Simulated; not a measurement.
System: MnCuO2, space group C2/m.

It takes space group C2/m (No. 12, monoclinic). The conventional cell has a = 5.575 Å, b = 2.893 Å, c = 5.875 Å, α = 90.00°, β = 103.97°, γ = 90.00°. Nearest to Mn lie 6 O at 1.94 to 2.25 Å. Nearest to Cu lie 2 O at 1.83 Å. Nearest to O lie 1 Cu at 1.83 Å and 3 Mn at 1.94 to 2.25 Å. Farther neighbours and most contacts between anions are not listed.

```xyz
8
Lattice="2.7876 -1.4464 0.0000 2.7876 1.4464 0.0000 -2.8364 0.0000 11.4016" Properties=species:S:1:pos:R:3 pbc="T T T"
Mn    0.0000    0.0000    0.0000
Mn   -1.4182    0.0000    5.7008
Cu    2.0785    0.0000    2.8504
Cu    0.6603    0.0000    8.5512
O     2.1545    0.0000    4.6748
O     0.7363    0.0000   10.3756
O     2.0025    0.0000    1.0260
O     0.5843    0.0000    6.7268
```

Level of theory: PBEsol with U = 4 eV on Mn d and U = 6 eV on Cu d; plane-wave spin-polarised DFT, collinear, default PAW files, self-consistent single point. Settings: cutoff 420 eV, 12×12×3 k-mesh, Fermi-Dirac occupations, smearing width 0.05 eV, search for lower states off, initial order antiferro q=(0,0,1/2) +-+-, supercell matrix ([1, 0, 0], [0, 1, 0], [0, 0, 2]), start orbitals matrices of the lowest run, PAW set soft 2, starting moments 4.5 -4.5 1 -1 0 0 0 0 μB. Functional: PBEsol with U = 4 eV on Mn d and U = 6 eV on Cu d. The cell is a computed entry of a database, at its computed volume; whether it is the phase that this substance takes at low temperature was not checked, so the results belong to this structure alone. The program's own search for lower states was off in the run that this rests on.

**Question.** Give the site moment at this level of theory.

Opposed moments of equal size cancel, so the cell has no net moment. Symmetry leaves 3 kinds of site among the 8 atoms, and equivalent atoms carry values of equal size. Of the site moment by atom, the largest in size is 3.40 μB, on Mn1.

Site moment by atom:

| atom | site moment (μB) |
| --- | --- |
| Mn1 | 3.40 |
| Mn2 | -3.40 |
| Cu3 | 0.00 |
| Cu4 | 0.00 |
| O5 | 0.02 |
| O6 | -0.02 |
| O7 | -0.02 |
| O8 | 0.02 |

Run time: 52 s on 4 threads of Arm Neoverse V1, shared host (SCF, PBEsol+U, spin-polarised, MnCuO2, 8 atoms, k-mesh 12×12×3, cutoff 420 eV).

[Logs and program files are shortened in this print: banners, set-up blocks, solver, clock and traceback lines can be left out without a mark of their own.]

[Logs are printed without paths, hosts, clocks, repeated set-up lines and the standing remarks that a program may print on its own settings, such as how far it seeks lower states.]

[Hosts, paths, dates, database ids (printed as entryN), source tags and the programs' standing remarks are cut or masked in the printed files.]

[Where a cell is said to come from a database of computed structures, the database is the Materials Project.]
